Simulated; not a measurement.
# Sensitivity of the G0W0 gap of KMgH3 (Pm-3m)

A base run on KMgH3 (Pm-3m), then changed inputs.

Method: G0W0 on LDA, plane waves, PAW.

**1. Starting point**

The structure is cubic, space group Pm-3m (No. 221). The conventional cell has a = 4.025 Å, b = 4.025 Å, c = 4.025 Å, α = 90.00°, β = 90.00°, γ = 90.00°. Nearest to K lie 12 H at 2.85 Å. Mg has 6 H at 2.01 Å nearest. H has 2 Mg at 2.01 Å and 8 H at 2.85 Å and 4 K at 2.85 Å nearest. Farther neighbours are not listed.

The cell and positions come from the Crystallography Open Database and are kept as given unless a step says otherwise. The default PAW set here is soft_2. Its files were made with PBE.

**2. The base run: 4×4×4 mesh, 194 empty bands, screening to 120 eV**

G0W0 replaces the xc potential by the self-energy, built once from these orbitals. Only a window of levels is corrected, while the sums run over the empty bands that the input names.

Input file input.yaml:

```yaml
crystal:
  lattice:
    - [4.025, 0.0, 0.0]
    - [0.0, 4.025, 0.0]
    - [0.0, 0.0, 4.025]
  atoms:
    - { symbol: K, position: [0.0, 0.0, 0.0] }
    - { symbol: Mg, position: [0.5, 0.5, 0.5] }
    - { symbol: H, position: [0.0, 0.5, 0.5] }
    - { symbol: H, position: [0.5, 0.0, 0.5] }
    - { symbol: H, position: [0.5, 0.5, 0.0] }
kpoints:
  mp_grid: { grid: [4, 4, 4] }
hamiltonian:
  xc: lda
scf:
  occupations: { method: fixed }
gw:
  n_empty_bands: 194
  ecut_chi: 120
  qp_bands: [v2, c2]
  qp_kpoints: band_edges
  screening: { model: contour_deformation }
```

Command:

```sh
$ dft run input.yaml --threads 3 --pin off --max-ram 92160MiB --backend cuda --events-out ev --progress --plain --runs-dir out --devices 1 --max-vram 13GiB
```

Numbers of over 12 decimals in the logs are rounded to 6 here.

The program printed:

```text
GPUs: using 1 of 1 available (devices: 1).
Engine: dft, x86_64-unknown-linux-gnu
Pseudopotentials: kind: paw
Pseudopotential: K, paw, valence charge 9, recommended cutoff 420 eV (normal), K.paw
Pseudopotential: Mg, paw, valence charge 10, recommended cutoff 420 eV (normal), Mg.paw
Pseudopotential: H, paw, valence charge 1, recommended cutoff 420 eV (normal), H.paw
Functional definition: SPW92
  exchange = slater_x
  correlation = pw_c
device memory: the entry about to start is reckoned to put 0.5 GiB on a device that reports 50.2 GiB free (of which the cap on the GPU budget leaves the run 13.0 GiB)
GPU FFT provider: cuFFT
GPU libraries: cuBLAS 13.8.2, cuFFT 12.4.0, cuSOLVER 12.3.4
Crystal: 5 atoms, lattice volume = 65.208 Å³
Basis set: ecut = 420 eV, 1309 PW (Γ)
Bands: 16, of which v1, the nominal top of the filled ones, is band 11 counted from 1 (10 counted from 0)
Symmetry: 48 space group operations
Space group: Pm-3m (ITA 221), of the structure as read, at distance tolerance 4.0e-5 Å
k-points: 10 of 64
Non-local potential: K, projectors of the file, l = 0: 3, l = 1: 2, l = 2: 2
Non-local potential: Mg, projectors of the file, l = 0: 3, l = 1: 2, l = 2: 1
Non-local potential: H, projectors of the file, l = 0: 2, l = 1: 1
PAW form: soft (Blöchl's): semilocal exchange-correlation on the pseudo side does not see the compensation charge
PAW frozen core: K, regenerated for the run's functional, and the local potential with it (the file was generated under x = pbe(κ = 0.804, μ = 0.219515), c = pbe(β = 0.066725))
PAW frozen core: Mg, regenerated for the run's functional, and the local potential with it (the file was generated under x = pbe(κ = 0.804, μ = 0.219515), c = pbe(β = 0.066725))
PAW one-centre angular grid: K, 110 points (default); XC on 64 Gauss nodes
PAW one-centre angular grid: Mg, 110 points (default); XC on 64 Gauss nodes
PAW one-centre angular grid: H, 110 points (default); XC on 64 Gauss nodes
Initial density: superposition of atomic densities (neutral atoms: chi_scale 0, normalization atom), corrected by the library's trained network
Initial wavefunctions: pseudopotential atomic-orbital guess
GPU buffer pool allocated for 19683 grid points (all kernels)
GPU transforms: local potential and band sums: pruned to the plane-wave sphere, on 27×27×27
Functional: x = slater, c = lda
SCF iter   1: F=—  HF=-3446.312682 eV  |F-HF|=—  |Δ(HF+E_count)|=         —  Δρ=1.16e-2  dr2=6.48e-2  ethr=1.77e-3  ⟨swp⟩=4.5  Hψ=744  notcnv=0  defer=21
preconditioner: auto → Resta (q_TF=auto, 2.276 Å⁻¹)  ε∞=2.4  [insulator: Δε(μ)=1.909 eV  Ē_g=13.402 eV  n_scr=18 (ndim 8)  ℏωp=15.9 eV  f_vac=0.000  ε∞_Penn≈2.4]
[...]
E_vxc        = -235.487970  (∫ρ·V_xc dr)
  E_paw        = -1015.103298  (= ΣΔE_a)
  E_vpaw       = -60.665577  (= ΣTr[D̂ρ^β])
  E_aug_tail   = -0.003154  (compensation charges beyond the density's cutoff)
  E_ewald      = -1264.876380
  E_core_change = 0.407979  (= ΣΔE_core)
  E_smearing   = -0.000000  (= −TS)
  E_closure    = -0.000000  (closes the sum)
  Σ components = -3446.284725   (vs F -3446.284725, Δ=0.00e0)
--- Band table (eV; the first three rows and the last of 10) ---
  k-point 0: bands = [... 7 lower, -9.4532, -2.6506, 2.4810, 2.4810, 8.4659, 8.4659, 8.4659, 10.8138, ... 1 higher]
  k-point 1: bands = [... 7 lower, -9.4424, -2.0673, 1.5448, 2.7071, 8.2559, 8.2559, 8.9244, 9.5187, ... 1 higher]
  k-point 2: bands = [... 7 lower, -9.4315, -0.9549, 0.1003, 2.9750, 8.0348, 8.0348, 8.5165, 10.2954, ... 1 higher]
  k-point 9: bands = [... 7 lower, -9.5975, 0.8149, 0.8149, 0.8149, 5.0317, 8.3310, 8.3310, 8.3310, ... 1 higher]
--- G₀W₀: contour deformation, 7 samples at zero and on the imaginary axis and 1 off it, 64 q-points, 194 empty bands' worth ---
  eigenvalues of the whole cell's RPA ε∞ on this k-mesh (on a slab, of 1 + 4πα/V) = 3.5661, 3.5661, 3.5661; static W/v taken at q = 0 is 0.280416
  bands read: the sum over 205 bands ends inside a degenerate multiplet in 3 slots, whose members it reads at an even weight; the widest, k=0: bands 205 to 207 (counted from 1) at 1/3 each
  gw.qp_kpoints: band_edges: 7 of 10 stored k-points solved, in 1 pass; an edge of the gap read off the rows below is read off those points alone
    valence top: of the k-points left out ik 4 came nearest to being solved in a further pass, in band 11 (counted from 1, as in the quasiparticle table): it holds the edge there only if its correction is more favourable than any solved in that band by at least 0.864 eV; those differ by 0.055 eV
    conduction bottom: of the k-points left out ik 7 came nearest to being solved in a further pass, in band 12 (counted from 1, as in the quasiparticle table): it holds the edge there only if its correction is more favourable than any solved in that band by at least 1.847 eV; those differ by 0.303 eV
    ik  band        ε_KS         Σx   Σc(E_QP)       V_xc       Z   E_QP_lin       E_QP  E_QP is
     0    10      2.4810   -13.9904     1.9874   -10.6784  0.7639     1.1277     1.1564  root
     0    11      2.4810   -13.9904     1.9874   -10.6784  0.7639     1.1277     1.1564  root
     0    12      8.4659    -4.8888    -4.0236    -9.8045  0.7937     9.3707     9.3579  root
     0    13      8.4659    -4.8888    -4.0236    -9.8045  0.7937     9.3707     9.3579  root
     1    10      1.5448   -14.3132     2.2647   -10.7406  0.7549     0.2035     0.2368  root
     1    11      2.7071   -14.0955     1.9304   -10.8232  0.7655     1.3372     1.3653  root
     1    12      8.2559    -4.8110    -4.0729    -9.9117  0.7966     9.3003     9.2835  root
     1    13      8.2559    -4.8110    -4.0729    -9.9117  0.7966     9.3003     9.2835  root
[...]
9    10      0.8149   -14.5659     2.6067   -10.6111  0.7430    -0.5746    -0.5333  root
     9    11      0.8149   -14.5659     2.6067   -10.6111  0.7430    -0.5746    -0.5333  root
     9    12      5.0317    -5.8914    -3.4798   -10.2290  0.8073     5.8972     5.8895  root
     9    13      8.3310    -4.4530    -3.9930    -9.2929  0.7988     9.1896     9.1779  root
[key lines of the parts left out:]
SCF converged after 6 iterations
Free energy (F): -3446.284725 eV
Fermi energy:    2.974988 eV
```

Wall time 6.9 s (1 × NVIDIA H100 80GB HBM3 (shared by 6 runs) with 3 threads of AMD EPYC 7R13 (Zen 3), shared host); peak memory 1.1 GiB.

The column dr2 measures how far the density is from self-consistency, as an energy; F and HF (Harris–Foulkes) agree once it is small.

Numbers from this step:

- bands summed: 205
- RPA ε∞ on this mesh (eigenvalues): 3.566, 3.566, 3.566
- plane waves in the screening matrix: 179
- q-points in the mesh: 64
- G0W0 gap on the mesh: 4.294 eV
- k of the valence top: 0, 0, -0.5
- k of the conduction bottom: -0.5, -0.5, -0.5
- starting gap on the mesh: 2.057 eV
- Z at the valence top: 0.7663
- Z at the conduction bottom: 0.8073
- least direct G0W0 gap on the computed points: 6.423 eV

The gap on the mesh goes from 2.06 eV to 4.29 eV, a correction of +2.24 eV. Between the two edge states, bare exchange in place of the xc potential would open the gap by 7.62 eV, and correlation takes back 5.39 eV.

**3. Variant: coarser q mesh**

input.yaml, as its differences from that of step 2:

```diff
@@ -18,4 +18,4 @@
 gw:
-  n_empty_bands: 194
-  ecut_chi: 120
+  n_empty_bands: 148
+  ecut_chi: 100
   qp_bands: [v2, c2]
@@ -23 +23,2 @@
   screening: { model: contour_deformation }
+  q_mesh: [2, 2, 2]
```

The program printed:

```text
GPUs: using 1 of 1 available (devices: 1).
[...]
GPU FFT provider: cuFFT
GPU libraries: cuBLAS 13.8.2, cuFFT 12.4.0, cuSOLVER 12.3.4
Crystal: 5 atoms, lattice volume = 65.208 Å³
Basis set: ecut = 420 eV, 1309 PW (Γ)
Bands: 16, of which v1, the nominal top of the filled ones, is band 11 counted from 1 (10 counted from 0)
[... 1 set-up line as in the run before ...]
[...]
k-points: 10 of 64
[...]
GPU buffer pool allocated for 19683 grid points (all kernels)
[...]
SCF iter   1: F=—  HF=-3446.312682 eV  |F-HF|=—  |Δ(HF+E_count)|=         —  Δρ=1.16e-2  dr2=6.48e-2  ethr=1.77e-3  ⟨swp⟩=4.5  Hψ=744  notcnv=0  defer=21
[...]
SCF iter   6: F=-3446.284725 eV  HF=-3446.284725 eV  |F-HF|=1.33e-9  |Δ(HF+E_count)|=   7.48e-8  Δρ=2.37e-6  dr2=4.55e-9  ethr=4.55e-10  ⟨swp⟩=6.3  Hψ=691  notcnv=0
SCF 1 converged in 6 iterations: F = -3446.284725 eV  dr2 = 4.55e-9
[...]
NSCF: frozen V_eff on 10 k-points, pencils in batches of 32, up to order 64
[...]
NSCF: frozen V_eff on 10 k-points
G₀W₀ screening: q 1/4
[... further progress lines ...]
SCF converged after 6 iterations
Free energy (F): -3446.284725 eV
[...]
Internal energy: -3446.284725 eV  (E = F + TS)
E sigma→0 (E₀):  -3446.284725 eV
Fermi energy:    2.974988 eV
[...]
--- Band table (eV; the first three rows and the last of 10) ---
  k-point 0: bands = [... 7 lower, -9.4532, -2.6506, 2.4810, 2.4810, 8.4659, 8.4659, 8.4659, 10.8138, ... 1 higher]
  k-point 1: bands = [... 7 lower, -9.4424, -2.0673, 1.5448, 2.7071, 8.2559, 8.2559, 8.9244, 9.5187, ... 1 higher]
  k-point 2: bands = [... 7 lower, -9.4315, -0.9549, 0.1003, 2.9750, 8.0348, 8.0348, 8.5165, 10.2954, ... 1 higher]
  k-point 9: bands = [... 7 lower, -9.5975, 0.8149, 0.8149, 0.8149, 5.0317, 8.3310, 8.3310, 8.3310, ... 1 higher]
[...]
0    10      2.4810   -14.4070     2.4054   -10.6784  0.7549     1.1246     1.1578  root
     0    11      2.4810   -14.4070     2.4054   -10.6784  0.7549     1.1246     1.1578  root
     0    12      8.4659    -4.6500    -4.2458    -9.8045  0.7853     9.3893     9.3745  root
     0    13      8.4659    -4.6500    -4.2458    -9.8045  0.7853     9.3893     9.3745  root
     1    10      1.5448   -14.4787     2.4691   -10.7406  0.7510     0.2432     0.2757  root
     1    11      2.7071   -14.4371     2.3023   -10.8232  0.7576     1.3651     1.3955  root
     1    12      8.2559    -4.6213    -4.2611    -9.9117  0.7893     9.3032     9.2851  root
     1    13      8.2559    -4.6213    -4.2611    -9.9117  0.7893     9.3032     9.2851  root
[...]
9    10      0.8149   -14.8040     2.8513   -10.6111  0.7392    -0.5702    -0.5266  root
     9    11      0.8149   -14.8040     2.8513   -10.6111  0.7392    -0.5702    -0.5266  root
     9    12      5.0317    -5.5779    -3.7662   -10.2290  0.7957     5.9269     5.9166  root
     9    13      8.3310    -4.3446    -4.1110    -9.2929  0.7913     9.1815     9.1683  root
```

Elapsed: 8.6 s, on 1 × NVIDIA H100 80GB HBM3 (shared by 6 runs) with 3 threads; peak memory 1 GiB.

Against the base:

```
              setting  base    variant
          empty bands   194        148
screening cutoff (eV)   120        100
               q mesh     -  [2, 2, 2]
```

```
                                    quantity  variant   base
                    starting gap on the mesh    2.057  2.057
                        G0W0 gap on the mesh    4.331  4.294
least direct G0W0 gap on the computed points    6.443  6.423
                        Z at the valence top    0.756  0.766
                  Z at the conduction bottom    0.796  0.807
```

**4. Variant: all filled levels at the zone centre**

input.yaml, as its differences from that of step 3:

```diff
@@ -20,5 +20,4 @@
   ecut_chi: 100
-  qp_bands: [v2, c2]
-  qp_kpoints: band_edges
+  qp_bands: [lowest, c2]
+  qp_kpoints: [[0, 0, 0]]
   screening: { model: contour_deformation }
-  q_mesh: [2, 2, 2]
```

The program printed:

```text
GPUs: using 1 of 1 available (devices: 1).
[...]
GPU FFT provider: cuFFT
GPU libraries: cuBLAS 13.8.2, cuFFT 12.4.0, cuSOLVER 12.3.4
Crystal: 5 atoms, lattice volume = 65.208 Å³
Basis set: ecut = 420 eV, 1309 PW (Γ)
Bands: 16, of which v1, the nominal top of the filled ones, is band 11 counted from 1 (10 counted from 0)
[... 1 set-up line as in the run before ...]
[...]
k-points: 10 of 64
[...]
GPU buffer pool allocated for 19683 grid points (all kernels)
[...]
SCF iter   1: F=—  HF=-3446.312682 eV  |F-HF|=—  |Δ(HF+E_count)|=         —  Δρ=1.16e-2  dr2=6.48e-2  ethr=1.77e-3  ⟨swp⟩=4.5  Hψ=744  notcnv=0  defer=21
[...]
SCF iter   6: F=-3446.284725 eV  HF=-3446.284725 eV  |F-HF|=1.33e-9  |Δ(HF+E_count)|=   7.48e-8  Δρ=2.37e-6  dr2=4.55e-9  ethr=4.55e-10  ⟨swp⟩=6.3  Hψ=691  notcnv=0
SCF 1 converged in 6 iterations: F = -3446.284725 eV  dr2 = 4.55e-9
[...]
G₀W₀ screening: q 1/10
[... further progress lines ...]
SCF converged after 6 iterations
Free energy (F): -3446.284725 eV
[...]
Internal energy: -3446.284725 eV  (E = F + TS)
E sigma→0 (E₀):  -3446.284725 eV
Fermi energy:    2.974988 eV
[...]
--- Band table (eV; the first three rows and the last of 10) ---
  k-point 0: bands = [... 7 lower, -9.4532, -2.6506, 2.4810, 2.4810, 8.4659, 8.4659, 8.4659, 10.8138, ... 1 higher]
  k-point 1: bands = [... 7 lower, -9.4424, -2.0673, 1.5448, 2.7071, 8.2559, 8.2559, 8.9244, 9.5187, ... 1 higher]
  k-point 2: bands = [... 7 lower, -9.4315, -0.9549, 0.1003, 2.9750, 8.0348, 8.0348, 8.5165, 10.2954, ... 1 higher]
  k-point 9: bands = [... 7 lower, -9.5975, 0.8149, 0.8149, 0.8149, 5.0317, 8.3310, 8.3310, 8.3310, ... 1 higher]
[...]
`?` marks the rows in doubt; gw_qp.tsv's column doubts and the gw_qp event give each row's grounds
[...]
0     1    -70.6925   -60.8851    10.7233   -37.5276  0.7242   -82.4700   -82.4700  linearised_no_bracket ?
     0     2    -38.1186   -52.6183    10.2059   -37.1064  0.7353   -44.6808   -43.4246  root ?
     0     3    -38.1186   -52.6183    10.2059   -37.1064  0.7353   -44.6808   -43.4246  root ?
     0     4    -38.1186   -52.6183    10.2059   -37.1064  0.7353   -44.6808   -43.4246  root ?
     0     5    -25.7946   -35.7124    11.0887   -23.3603  0.6061   -27.0915   -27.0580  root
     0     6     -9.4532   -27.7800     4.5901   -21.0315  0.7665   -11.7019   -11.6116  root
     0     7     -9.4532   -27.7800     4.5901   -21.0315  0.7665   -11.7019   -11.6116  root
     0     8     -9.4532   -27.7800     4.5901   -21.0315  0.7665   -11.7019   -11.6116  root
     0     9     -2.6506   -15.4208     4.1682   -10.0918  0.6473    -3.7719    -3.8114  root
     0    10      2.4810   -13.9904     2.0420   -10.6784  0.7646     1.1847     1.2109  root
     0    11      2.4810   -13.9904     2.0420   -10.6784  0.7646     1.1847     1.2109  root
     0    12      8.4659    -4.8888    -4.0048    -9.8045  0.7939     9.3899     9.3767  root
     0    13      8.4659    -4.8888    -4.0048    -9.8045  0.7939     9.3899     9.3767  root
```

The job ended after 10 s (1 × NVIDIA H100 80GB HBM3 (shared by 6 runs) with 3 threads; peak memory 1 GiB).

Absolute levels on the run's own zero. QP, by row:

```
k index  band  KS (eV)  Sigma_x (eV)  Sigma_c (eV)  Vxc (eV)       Z  QP linearised (eV)  QP (eV)                 source          doubts
      0     1   -70.69        -60.89         10.72    -37.53  0.7242              -82.47   -82.47  linearised_no_bracket         no_root
      0     2   -38.12        -52.62         10.21    -37.11  0.7353              -44.68   -43.42                   root  energies_apart
      0     3   -38.12        -52.62         10.21    -37.11  0.7353              -44.68   -43.42                   root  energies_apart
      0     4   -38.12        -52.62         10.21    -37.11  0.7353              -44.68   -43.42                   root  energies_apart
      0     5   -25.79        -35.71         11.09    -23.36  0.6061              -27.09   -27.06                   root                
      0     6   -9.453        -27.78          4.59    -21.03  0.7665               -11.7   -11.61                   root                
      0     7   -9.453        -27.78          4.59    -21.03  0.7665               -11.7   -11.61                   root                
      0     8   -9.453        -27.78          4.59    -21.03  0.7665               -11.7   -11.61                   root                
      0     9   -2.651        -15.42         4.168    -10.09  0.6473              -3.772   -3.811                   root                
      0    10    2.481        -13.99         2.042    -10.68  0.7646               1.185    1.211                   root                
      0    11    2.481        -13.99         2.042    -10.68  0.7646               1.185    1.211                   root                
      0    12    8.466        -4.889        -4.005    -9.805  0.7939                9.39    9.377                   root                
      0    13    8.466        -4.889        -4.005    -9.805  0.7939                9.39    9.377                   root
```

Against the base:

```
              setting        base       variant
          empty bands         194           148
screening cutoff (eV)         120           100
         levels asked    v2 to c2  lowest to c2
         points asked  band edges   [[0, 0, 0]]
```

**5. What came out**

- base: 4.29 eV, 6.9 s
- coarser q mesh: 4.33 eV, 8.6 s
- all filled levels at the zone centre: direct gap at the listed points 8.17 eV, 10 s

**Reading.** Coarser q mesh: the gap moves by +0.04 eV; such settings are too crude to quote. The variant differs from the base in empty bands, screening cutoff and q mesh together, so the change can't be laid to one of them. All filled levels at the zone centre: only the listed points were computed; the least direct gap there is 8.17 eV, with empty bands, screening cutoff, levels asked and points asked changed against the base. All runs here use a coarse mesh and modest cutoffs; they test settings and are not final values. The 4×4×4 mesh is coarse for this cell (its supercell is 16 Å along the shortest edge). The RPA ε∞ on it, from the LDA start, is 3.57; such meshes misread the long-range screening, most where the gap is narrow. This is the ideal cubic cell; many perovskites, halides above all, are cubic only on average, and local tilts or off-centring can widen the gap.

[Paths, hosts, dates, memory and timing lines, banners, echoed tables and standing remarks are left out of the program output.]

[Logs are printed without paths, hosts, clocks, repeated set-up lines and the standing remarks that a program may print on its own settings, such as how far it seeks lower states.]

[Runs of the session that timed out or met a known fault of the program may be left out.]

[Cells called generated may have been cut or substituted from an entry of the Crystallography Open Database or the Materials Project.]

[Hosts, paths, dates, database ids (printed as entryN), source tags and the programs' standing remarks are cut or masked in the printed files.]
